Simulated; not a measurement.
Rows from a G0W0 calculation on AlAs (F-43m) (G0W0 on PBE (exact-exchange fraction 0.35), plane waves, PAW; PAW set soft_1; 6×6×6 mesh, 189 empty bands, screening to 150 eV, PAW set soft_1 files), in eV. Spin-orbit coupling is left out.

```
row                        k  band   start       Σx  Σc at the solution      Vxc
  A  (0.000, -0.500, -0.500)    v1   2.498  -15.409               1.558  -14.039
  B                        Γ    c1   9.244   -9.157              -3.724  -12.588
  C                        Γ    c2  11.494   -6.472              -3.897   -9.949
  D  (0.000, -0.500, -0.500)    c1   8.278   -5.272              -3.388   -8.243
  E                        Γ    v1   5.001  -15.819               0.922  -14.984
  F  (0.000, -0.500, -0.500)    c2   9.232   -6.245              -3.430   -9.284
```

Question: Give the quasiparticle energies and the shift of each level.

The quasiparticle equation reads E = start + Σx + Σc(E) − Vxc.

| row | E (eV) | shift (eV) |
| --- | --- | --- |
| A | 2.686 | +0.188 |
| B | 8.951 | −0.293 |
| C | 11.073 | −0.421 |
| D | 7.860 | −0.418 |
| E | 5.088 | +0.087 |
| F | 8.840 | −0.392 |

Limits: not at the basis limit; no spin-orbit coupling.

Run time: 22 s on 1 × NVIDIA H100 80GB HBM3 (shared by up to 6 runs) with 3 threads of AMD EPYC 7R13 (Zen 3), shared host (G0W0, PBEh, AlAs, 2 atoms, k-mesh 6×6×6, cutoff 420 eV, 189 empty bands, screening cutoff 150 eV, contour deformation).

[Paths, hosts, dates, memory and timing lines, banners, echoed tables and standing remarks are left out of the program output.]

[Logs are printed without paths, hosts, clocks, repeated set-up lines and the standing remarks that a program may print on its own settings, such as how far it seeks lower states.]

[Runs of the session that timed out or met a known fault of the program may be left out.]

[Cells called generated may have been cut or substituted from an entry of the Crystallography Open Database or the Materials Project.]

[Hosts, paths, dates, database ids (printed as entryN), source tags and the programs' standing remarks are cut or masked in the printed files.]
